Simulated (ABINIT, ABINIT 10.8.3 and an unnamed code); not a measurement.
# PbO (P4/nmm): one GW calculation in two programs

Aim: repeat a many-body step on PbO (P4/nmm) in a second program.

Calculated with ABINIT 10.8.3 and the unnamed code; PBE and many-body steps on it, plane waves.

The database entry behind the starting cell differs from later determinations by our own check (c about 1 % long), so it need not match the best structure at ambient conditions.

## Step 1: Set-up

The structure is tetragonal, space group P4/nmm (No. 129). The conventional cell has a = 3.960 Å, b = 3.960 Å, c = 5.070 Å, α = 90.00°, β = 90.00°, γ = 90.00°. Pb has 4 O at 2.32 Å nearest. Nearest to O lie 4 Pb at 2.32 Å. Farther neighbours and most contacts between anions are not listed.

 The runs that relaxed it are not among those shown. Spin-orbit coupling is left out unless a step names it.

## Step 2: Empty states on the mesh, 4×4×4 mesh, 431 bands

This step: ABINIT 10.8.3; DFT, PBE, plane waves, norm-conserving pseudopotentials.

The sums over transitions need many empty states on a uniform mesh; this step solves for them.

run.abi

```
acell 3*1.0 Angstrom
rprim 
  3.960000000000 0.000000000000 0.000000000000
  0.000000000000 3.960000000000 0.000000000000
  0.000000000000 0.000000000000 5.070000000000
ntypat 2
znucl 82 8
natom 4
typat 1 1 2 2
xred 
  0.000000000000 0.500000000000 0.238990104020
  0.500000000000 0.000000000000 0.761009895980
  0.000000000000 0.000000000000 0.000000000000
  0.500000000000 0.500000000000 0.000000000000
pp_dirpath "pseudos"
pseudos "Pb.upf, O.upf"
ecut 42
ngkpt 4 4 4
nshiftk 1
shiftk 0 0 0
kptopt 1
chksymbreak 0
iscf -2
irdden 1
istwfk *1
nband 431
nbdbuf 38
tolwfr 1e-09
nstep 60
prtvol 0
indata_prefix "in"
outdata_prefix "out"
tmpdata_prefix "tmp"
```

The run is started by

```console
> OMP_NUM_THREADS=1 mpirun -n 16 abinit run.abi > log
```

Numbers of over 12 decimals in the logs are rounded to 6 here.

The log of the run:

```text
.Version 10.8.3 of ABINIT. v10.8.2 released Aug 2026.

 Symmetries : space group P4/n m m (#129); Bravais tP (primitive tetrag.)
[... echo of the input left out ...]
== DATASET  1 ==================================================================
-   mpi_nproc: 16, omp_nthreads: 1 (-1 if OMP is not activated)
-    --> not optimal distribution: autoparal keyword recommended in input file <--

--- !DatasetInfo
iteration_state: {dtset: 1, }
dimensions: {natom: 4, nkpt: 18, mband: 431, nsppol: 1, nspinor: 1, nspden: 1, mpw: 7032, }
cutoff_energies: {ecut:  42.0, pawecutdg:  -1.0, }
[...]
5.99740    6.01142    6.01598    6.01856    6.01856    6.02062    6.02526    6.02557
   6.02775    6.02776    6.05369    6.05526    6.05526    6.06987    6.08996    6.14776
   6.14952    6.17216    6.17605    6.18987    6.19840    6.20659    6.21215
 prteigrs : prtvol=0 or 1, do not print more k-points.

== END DATASET(S) ==============================================================
================================================================================

 -outvars: echo values of variables after computation  --------
            nband         431
             nkpt          18
          spgroup         129
 [... the other variables as echoed above ...]

 Calculation completed.
```

This step gave:

```yaml
gap: 1.126 eV
k_of_the_valence_top: 0, 0, 0
k_of_the_conduction_bottom: 0.5, 0.5, 0
least_direct_gap: 2.115 eV
k_points_computed: 18
lowest_point_of_the_top_converged_band_above_the_valence_top: 149.0240 eV
```

On this mesh the gap is 1.126 eV.

The density comes from a self-consistent run that is not shown.

## Step 3: Screening, 4×4×4 mesh, 177 bands, screening to 141.5 eV

The RPA dielectric matrix is built and inverted for each q.

This step: RPA screening on PBE, plane waves, norm-conserving pseudopotentials.

run.abi: that of step 2 with these lines changed.

```diff
@@ -22,10 +22,11 @@
 chksymbreak 0
-iscf -2
-irdden 1
 istwfk *1
-nband 431
-nbdbuf 38
-tolwfr 1e-09
-nstep 60
-prtvol 0
+occopt 1
+irdwfk 1
+optdriver 3
+nband 177
+ecuteps 5.2
+inclvkb 2
+awtr 1
+symchi 1
 indata_prefix "in"
```

The log of the run:

```text
.Version 10.8.3 of ABINIT. v10.8.2 released Aug 2026.

 Symmetries : space group P4/n m m (#129); Bravais tP (primitive tetrag.)
[... echo of the input left out ...]
== DATASET  1 ==================================================================
-   mpi_nproc: 16, omp_nthreads: 1 (-1 if OMP is not activated)

--- !DatasetInfo
iteration_state: {dtset: 1, }
dimensions: {natom: 4, nkpt: 18, mband: 177, nsppol: 1, nspinor: 1, nspden: 1, mpw: 7032, }
cutoff_energies: {ecut:  42.0, pawecutdg:  -1.0, }
electrons: {nelect:   5.60000000E+01, charge:   0.00000000E+00, occopt:   1.00000000E+00, tsmear:   1.00000000E-02, }

 SCREENING: Calculation of the susceptibility and dielectric matrices

 Based on a program developped by R.W. Godby, V. Olevano, G. Onida, and L. Reining.
 Incorporated in ABINIT by V. Olevano, G.-M. Rignanese, and M. Torrent.
.Using double precision arithmetic ; gwpc =  8

[... cell and pseudopotentials left out ...]
--------------------------------------------------------------------------------

 ==== K-mesh for the wavefunctions ====
 Number of points in the irreducible wedge :    18
[... list of points left out ...]
 Together with 16 symmetry operations and time-reversal symmetry
 yields    64 points in the full Brillouin Zone.

 ==== Q-mesh for the screening function ====
 Number of points in the irreducible wedge :    18
[... list of points left out ...]
 Together with 16 symmetry operations and time-reversal symmetry
 yields    64 points in the full Brillouin Zone.

 setmesh: FFT mesh size selected  =    30x   30x   40
          total number of points  =        36000

 vcoul_init : cutoff-mode = AUXILIARY_FUNCTION
 q-points for optical limit:   1
     1)      0.000010    0.000020    0.000030

- screening: taking advantage of time-reversal symmetry
- Maximum band index for partially occupied states nbvw = 28
- Remaining bands to be divided among processors   nbcw = 149
- Number of bands treated by each node ~9

 Number of electrons calculated from density =   56.0000; Expected =   56.0000
 average of density, n =  0.104374
 r_s =    1.3176
 omega_plasma =   31.1639 [eV]

 calculating chi0 at frequencies [eV] :
  1    0.000000E+00    0.000000E+00
  2    0.000000E+00    3.116392E+01

--------------------------------------------------------------------------------
  q-point number  1        q = ( 0.000000, 0.000000, 0.000000) [r.l.u.]
--------------------------------------------------------------------------------
[... chi0 elements left out ...]
 For q-point:  0.000010 0.000020 0.000030
  dielectric constant =   6.2776
  dielectric constant without local fields =   7.1579

  Average fulfillment of the sum rule on Im[epsilon] for q-point    1 :     72.15  [%]
[... wings left out ...]
  q-point number  2        q = ( 0.250000, 0.000000, 0.000000) [r.l.u.]
--------------------------------------------------------------------------------
[... chi0 elements left out ...]
  Average fulfillment of the sum rule on Im[epsilon] for q-point    2 :     83.57  [%]

 [... 16 further q-points ...]
```

Numbers from this step:

| Property | Result |
| --- | --- |
| ε∞ with local fields, on this mesh, along the program's q direction | 6.278 |
| the same without local fields | 7.158 |
| plasma frequency | 31.16 eV |
| plane waves in the screening matrix | 293 |

Local fields lower ε∞ by 12 %. On a Γ-centred mesh this coarse the value itself is usually too large, while a short band sum pulls it down.

## Step 4: ABINIT, norm-conserving, Godby-Needs plasmon pole

The self-energy is evaluated for the states that the input lists, and the levels follow from it, in one-shot runs by the linearised quasiparticle equation.

This step: G0W0 on PBE, plane waves, norm-conserving pseudopotentials.

run.abi: that of step 3 with these lines changed.

```diff
@@ -25,8 +25,17 @@
 irdwfk 1
-optdriver 3
+optdriver 4
 nband 177
+gwcalctyp 0
+ecutsigx 42
+symsigma 1
+nkptgw 2
+kptgw 
+  0.0000000000 0.0000000000 0.0000000000
+  0.5000000000 0.5000000000 0.0000000000
+bdgw 
+  26 30
+  27 30
 ecuteps 5.2
-inclvkb 2
-awtr 1
-symchi 1
+irdscr 1
+ppmodel 1
 indata_prefix "in"
```

The log of the run:

```text
.Version 10.8.3 of ABINIT. v10.8.2 released Aug 2026.

 Symmetries : space group P4/n m m (#129); Bravais tP (primitive tetrag.)
[... echo of the input left out ...]
== DATASET  1 ==================================================================
-   mpi_nproc: 16, omp_nthreads: 1 (-1 if OMP is not activated)

--- !DatasetInfo
iteration_state: {dtset: 1, }
dimensions: {natom: 4, nkpt: 18, mband: 177, nsppol: 1, nspinor: 1, nspden: 1, mpw: 7032, }
cutoff_energies: {ecut:  42.0, pawecutdg:  -1.0, }
electrons: {nelect:   5.60000000E+01, charge:   0.00000000E+00, occopt:   1.00000000E+00, tsmear:   1.00000000E-02, }

 SIGMA: Calculation of the GW corrections

 Based on a program developped by R.W. Godby, V. Olevano, G. Onida, and L. Reining.
 Incorporated in ABINIT by V. Olevano, G.-M. Rignanese, and M. Torrent.
.Using double precision arithmetic ; gwpc =  8

[... cell and pseudopotentials left out ...]
--------------------------------------------------------------------------------

 ==== K-mesh for the wavefunctions ====
 Number of points in the irreducible wedge :    18
[... list of points left out ...]
 Together with 16 symmetry operations and time-reversal symmetry
 yields    64 points in the full Brillouin Zone.

 ==== Q-mesh for screening function ====
 Number of points in the irreducible wedge :    18
[... list of points left out ...]
 Together with 16 symmetry operations and time-reversal symmetry
 yields    64 points in the full Brillouin Zone.

 vcoul_init : cutoff-mode = AUXILIARY_FUNCTION
 q-points for optical limit:   1
     1)      0.000010    0.000020    0.000030
 setmesh: FFT mesh size selected  =    48x   48x   60
          total number of points  =       138240

 Number of electrons calculated from density =   56.0000; Expected =   56.0000
 average of density, n =  0.104374
 r_s =    1.3176
 omega_plasma =   31.1639 [eV]

 === KS Band Gaps ===
  >>>> For spin  1
   Minimum direct gap =   2.1149 [eV], located at k-point      :   0.5000  0.5000  0.0000
   Fundamental gap    =   1.1262 [eV], Top of valence bands at :   0.0000  0.0000  0.0000
                                       Bottom of conduction at :   0.5000  0.5000  0.0000
 SIGMA fundamental parameters:
 PLASMON POLE MODEL  1
 number of plane-waves for SigmaX                 6975
 number of plane-waves for SigmaC and W            293
 number of plane-waves for wavefunctions          6975
 number of bands                                   177
 number of independent spin polarizations            1
 number of spinorial components                      1
 number of k-points in IBZ                          18
 number of q-points in IBZ                          18
 number of symmetry operations                      16
 number of k-points in BZ                           64
 number of q-points in BZ                           64
 number of frequencies for dSigma/dE                 9
 frequency step for dSigma/dE [eV]                0.25
 number of omega for Sigma on real axis              0
 max omega for Sigma on real axis  [eV]           0.00
 zcut for avoiding poles [eV]                     0.10

 EPSILON^-1 parameters (SCR file):
 dimension of the eps^-1 matrix on file            293
 dimension of the eps^-1 matrix used               293
 number of plane-waves for wavefunctions          6975
 number of bands                                   177
 number of q-points in IBZ                          18
 number of frequencies                               2
 number of real frequencies                          1
 number of imag frequencies                          1

 matrix elements of self-energy operator (all in [eV])

 Perturbative Calculation

--- !SelfEnergy_ee
iteration_state: {dtset: 1, }
kpoint     : [   0.000,    0.000,    0.000, ]
spin       : 1
KS_gap     :    2.411
QP_gap     :    2.860
Delta_QP_KS:    0.449
data: !SigmaeeData |
     Band     E0 <VxcDFT>   SigX SigC(E0)      Z dSigC/dE  Sig(E)    E-E0       E
       26   5.510 -19.674 -24.613   4.855   0.761  -0.313 -19.738  -0.064   5.446
       27   5.510 -19.674 -24.613   4.855   0.761  -0.313 -19.738  -0.064   5.446
       28   7.102 -18.066 -20.585   2.443   0.792  -0.263 -18.126  -0.060   7.042
       29   9.513 -12.427  -8.529  -3.432   0.834  -0.200 -12.039   0.388   9.902
       30  12.630 -11.343  -6.812  -4.030   0.832  -0.202 -10.926   0.416  13.046

--- !SelfEnergy_ee
iteration_state: {dtset: 1, }
kpoint     : [   0.500,    0.500,    0.000, ]
spin       : 1
KS_gap     :    2.115
QP_gap     :    2.122
Delta_QP_KS:    0.007
data: !SigmaeeData |
     Band     E0 <VxcDFT>   SigX SigC(E0)      Z dSigC/dE  Sig(E)    E-E0       E
       27   6.114 -20.440 -25.210   4.849   0.761  -0.314 -20.380   0.060   6.174
       28   6.114 -20.440 -25.210   4.849   0.761  -0.314 -20.380   0.060   6.174
       29   8.228 -10.090  -6.810  -3.199   0.838  -0.193 -10.022   0.067   8.296
       30   8.228 -10.090  -6.810  -3.199   0.838  -0.193 -10.022   0.067   8.296

== END DATASET(S) ==============================================================
================================================================================

 -outvars: echo values of variables after computation  --------
           etotal      0.0000000000E+00
            nband         177
             nkpt          18
          spgroup         129
 [... the other variables as echoed above ...]

 Calculation completed.
```

This step gave:

| Property | Result |
| --- | --- |
| G0W0 gap on the points computed | 1.254 eV |
| starting gap on the mesh | 1.126 eV |
| k of the valence top | 0, 0, 0 |
| k of the conduction bottom | 0.5, 0.5, 0 |
| Z at the valence top | 0.792 |
| Z at the conduction bottom | 0.838 |
| least direct G0W0 gap on the computed points | 2.122 eV |

The gap on the mesh goes from 1.13 eV to 1.25 eV, a correction of +0.13 eV.

## Step 5: unnamed code, norm-conserving, Godby-Needs plasmon pole

This step: unnamed code; G0W0 on PBE, plane waves, norm-conserving pseudopotentials.

G0W0 replaces the xc potential by the self-energy, built once from these orbitals. Only a window of levels is corrected, while the sums run over the empty bands that the input names.

input.yaml

```yaml
crystal:
  lattice:
    - [3.96, 0.0, 0.0]
    - [0.0, 3.96, 0.0]
    - [0.0, 0.0, 5.07]
  atoms:
    - { symbol: Pb, position: [0.0, 0.5, 0.238990104] }
    - { symbol: Pb, position: [0.5, 0.0, 0.761009896] }
    - { symbol: O, position: [0.0, 0.0, 0.0] }
    - { symbol: O, position: [0.5, 0.5, 0.0] }
kpoints:
  mp_grid: { grid: [4, 4, 4] }
hamiltonian:
  xc: pbe
  pseudopotentials: { kind: nc, accuracy: stringent }
scf:
  occupations: { method: fixed }
gw:
  n_empty_bands: 149
  ecut_chi: 141.5
  qp_bands: [v2, c2]
  qp_kpoints: [[0.0, 0.0, 0.0], [0.5, 0.5, 0.0]]
  screening: { model: godby_needs }
  pair_densities: pseudo
  plasmon_pole_fit_frequency: 31.1639
basis:
  ecutwfc: 1142.88
```

The run is started by

```console
> dft run input.yaml --threads 16 --pin off --max-ram 29491MiB --backend cpu --events-out ev --progress --plain --runs-dir out
```

The log of the run:

```text
Warning: basis.ecutwfc = 1142.88 eV is below the records' recommended 1251.723767 eV, and the density's cutoff is lower with it unless basis.ecutrho_ratio is high enough to keep the records' density cutoff: compare with a run at a higher cutoff
Engine: dft, aarch64-unknown-linux-gnu
Pseudopotentials: kind: nc
Pseudopotential: Pb, nc, valence charge 22, recommended cutoff 1197.300995 eV (normal), Pb.nc.paw (PseudoDojo's, or run here from an input of PseudoDojo's; its table is named by hamiltonian.pseudopotentials.accuracy)
Pseudopotential: O, nc, valence charge 6, recommended cutoff 1251.723767 eV (normal), O.nc.paw (PseudoDojo's, or run here from an input of PseudoDojo's; its table is named by hamiltonian.pseudopotentials.accuracy)
Functional definition: PBE
  parameter kappa = 0.804
  parameter beta = 0.066725
  exchange = pbe_x(kappa = kappa, mu = beta*pi^2/3)
  correlation = pbe_c(beta = beta)
Crystal: 4 atoms, lattice volume = 79.506 Å³
Basis set: ecut = 1142.88 eV, 6975 PW (Γ)
Bands: 34, of which v1, the nominal top of the filled ones, is band 28 counted from 1 (27 counted from 0)
Symmetry: 16 space group operations
Space group: P4/nmm (ITA 129), of the structure as read, at distance tolerance 4.3e-5 Å
k-points: 18 of 64
Non-local potential: Pb, projectors of the file, l = 0: 2, l = 1: 2, l = 2: 2, l = 3: 1
Non-local potential: O, projectors of the file, l = 0: 2, l = 1: 2, l = 2: 1
Initial density: superposition of atomic densities (chi_scale 0.1, normalization cell, long waves kept (reshape's long-wave potential 0.14 eV rms))
Initial wavefunctions: pseudopotential atomic-orbital guess
Functional: x = pbe(κ = 0.804, μ = 0.219515), c = pbe(β = 0.066725)
SCF iter   1: F=—  HF=-12320.072282 eV  |F-HF|=—  |Δ(HF+E_count)|=         —  Δρ=4.60e-2  dr2=1.74e0  ethr=3.10e-3  ⟨swp⟩=5.5  Hψ=2019  notcnv=0  defer=68
preconditioner: auto → Resta (q_TF=auto, 2.573 Å⁻¹)  ε∞=3.5  [insulator: Δε(μ)=1.409 eV  Ē_g=16.704 eV  n_scr=28 (ndim 8)  ℏωp=26.3 eV  f_vac=0.022  ε∞_Penn≈3.5]
SCF iter   2: F=—  HF=-12319.650580 eV  |F-HF|=—  |Δ(HF+E_count)|=   4.22e-1  Δρ=2.52e-2  dr2=3.89e-1  ethr=3.10e-3  ⟨swp⟩=2.8  Hψ=1125  notcnv=0  defer=68
SCF iter   3: F=—  HF=-12319.613267 eV  |F-HF|=—  |Δ(HF+E_count)|=   3.73e-2  Δρ=1.33e-2  dr2=1.69e-1  ethr=6.95e-4  ⟨swp⟩=2.3  Hψ=970  notcnv=0  defer=68
SCF iter   4: F=—  HF=-12319.591798 eV  |F-HF|=—  |Δ(HF+E_count)|=   2.15e-2  Δρ=3.85e-3  dr2=1.04e-2  ethr=3.01e-4  ⟨swp⟩=2.0  Hψ=1113  notcnv=0  defer=70
SCF iter   5: F=—  HF=-12319.597259 eV  |F-HF|=—  |Δ(HF+E_count)|=   5.46e-3  Δρ=1.10e-3  dr2=7.10e-4  ethr=1.85e-5  ⟨swp⟩=3.4  Hψ=1042  notcnv=0  defer=70
SCF iter   6: F=—  HF=-12319.597623 eV  |F-HF|=—  |Δ(HF+E_count)|=   3.64e-4  Δρ=4.11e-4  dr2=1.17e-4  ethr=1.27e-6  ⟨swp⟩=2.2  Hψ=967  notcnv=0  defer=70
SCF iter   7: F=—  HF=-12319.597864 eV  |F-HF|=—  |Δ(HF+E_count)|=   2.41e-4  Δρ=1.92e-4  dr2=2.28e-5  ethr=2.08e-7  ⟨swp⟩=3.2  Hψ=1300  notcnv=0  defer=70
SCF iter   8: F=—  HF=-12319.597861 eV  |F-HF|=—  |Δ(HF+E_count)|=   2.88e-6  Δρ=3.80e-5  dr2=8.54e-7  ethr=4.08e-8  ⟨swp⟩=3.1  Hψ=1153  notcnv=0  defer=67
SCF iter   9: F=-12319.597861 eV  HF=-12319.597861 eV  |F-HF|=1.35e-8  |Δ(HF+E_count)|=   6.76e-7  Δρ=1.11e-5  dr2=7.80e-8  ethr=1.79e-10  ⟨swp⟩=11.7  Hψ=3358  notcnv=0
SCF 1 converged in 9 iterations: F = -12319.597861 eV  dr2 = 7.80e-8
NSCF: frozen V_eff on 18 k-points
G₀W₀ screening: q 1/18
[... further progress lines ...]
SCF converged after 9 iterations
Free energy (F): -12319.597861 eV
Harris-Foulkes:  -12319.597861 eV  (|F-HF|=1.35e-8)
Internal energy: -12319.597861 eV  (E = F + TS)
E sigma→0 (E₀):  -12319.597861 eV
Fermi energy:    10.490427 eV
--- Per-component energies (eV) ---
  E_band       = -1379.204012
  E_kinetic    = 3819.087544
  E_local      = -11507.105079  (includes V_loc(G=0)·N_el)
  E_nonlocal   = 607.551540
  E_hartree    = 3616.494115
  E_xc         = -2080.611240
  E_vxc        = -1531.726830  (∫ρ·V_xc dr)
  E_ewald      = -6775.014742
  E_smearing   = -0.000000  (= −TS)
  E_closure    = -0.000000  (closes the sum)
  Σ components = -12319.597861   (vs F -12319.597861, Δ=0.00e0)
--- Band table (eV; the first three rows and the last of 18) ---
  k-point 0: bands = [... 24 lower, 8.7672, 8.9003, 8.9003, 10.4904, 12.9015, 16.0174, 16.0564, 16.0564, ... 2 higher]
  k-point 1: bands = [... 24 lower, 8.7499, 8.8870, 8.8870, 10.0676, 12.6352, 15.0080, 15.0080, 15.5360, ... 2 higher]
  k-point 2: bands = [... 24 lower, 8.7328, 8.8712, 8.8712, 9.4054, 12.6057, 14.4571, 14.4571, 14.8262, ... 2 higher]
  k-point 17: bands = [... 24 lower, 8.1823, 8.1823, 9.5019, 9.5019, 13.8300, 13.8300, 15.1528, 15.1528, ... 2 higher]
--- G₀W₀: ω_p = 31.1639 eV, 64 q-points, 149 empty bands' worth ---
  eigenvalues of the whole cell's RPA ε∞ on this k-mesh (on a slab, of 1 + 4πα/V) = 5.9151, 6.6827, 6.6827; static W/v taken at q = 0 is 0.153873
  GN-PPA: 2561692/5932681 pairs with Re ω̃² < 0 across q-mesh
  bands read: the sum over 177 bands ends inside a degenerate multiplet in 10 slots, whose members it reads at an even weight; the widest, k=2: bands 177 to 178 (counted from 1) at 1/2 each
    ik  band        ε_KS         Σx   Σc(E_QP)       V_xc       Z   E_QP_lin       E_QP  E_QP is
     0    27      8.9003   -24.6898     4.9096   -19.6725  0.7633     8.7926     8.7927  root
     0    28     10.4904   -20.6634     2.4817   -18.0649  0.7901    10.3736    10.3737  root
     0    29     12.9015    -8.5305    -3.5477   -12.4283  0.8322    13.2521    13.2516  root
     0    30     16.0174    -6.8131    -4.1382   -11.3430  0.8171    16.4062    16.4092  root
    15    27      9.5041   -25.2871     4.8616   -20.4390  0.7614     9.5177     9.5177  root
    15    28      9.5041   -25.2871     4.8616   -20.4390  0.7614     9.5177     9.5177  root
    15    29     11.6158    -6.8115    -3.2290   -10.0904  0.8362    11.6657    11.6657  root
    15    30     11.6158    -6.8115    -3.2290   -10.0904  0.8362    11.6657    11.6657  root
```

Wall time 17 s (16 threads); peak memory 2.9 GiB; 4 min of CPU time.

Reading the cycles: dr2 is the Hartree energy of the density residual (eV), the measure of convergence; HF is the Harris–Foulkes estimate of the energy, which meets the free energy F at convergence.

This step gave:

| Item | Value |
| --- | --- |
| G0W0 gap on the points computed | 1.292 eV |
| starting gap on the mesh | 1.125 eV |
| Z at the valence top | 0.7901 |
| Z at the conduction bottom | 0.8362 |
| k of the valence top | 0, 0, 0 |
| k of the conduction bottom | -0.5, -0.5, 0 |
| gap by the linearised equation | 1.292 eV |

Against G0W0 in ABINIT (4×4×4 mesh, 177 bands, screening to 141.5 eV, Godby-Needs plasmon pole), the gap moves by +0.038 eV.

(Part 1 of 2 ends here.)

[Paths, hosts, dates, memory and timing lines, banners, echoed tables and standing remarks are left out of the program output.]

[Logs are printed without paths, hosts, clocks, repeated set-up lines and the standing remarks that a program may print on its own settings, such as how far it seeks lower states.]

[Runs of the session that timed out or met a known fault of the program may be left out.]

[Hosts, paths, dates, database ids (printed as entryN), source tags and the programs' standing remarks are cut or masked in the printed files.]

[G0W0 gaps are taken among the corrected bands and points alone; a level outside them can change the order at an edge.]

[Where the unnamed code stands beside ABINIT at settings called matched, ABINIT's density can come from a denser mesh and the files from another edition; pairs whose starting gaps differed by over 0.03 eV were left out, so agreement reads better than it is.]
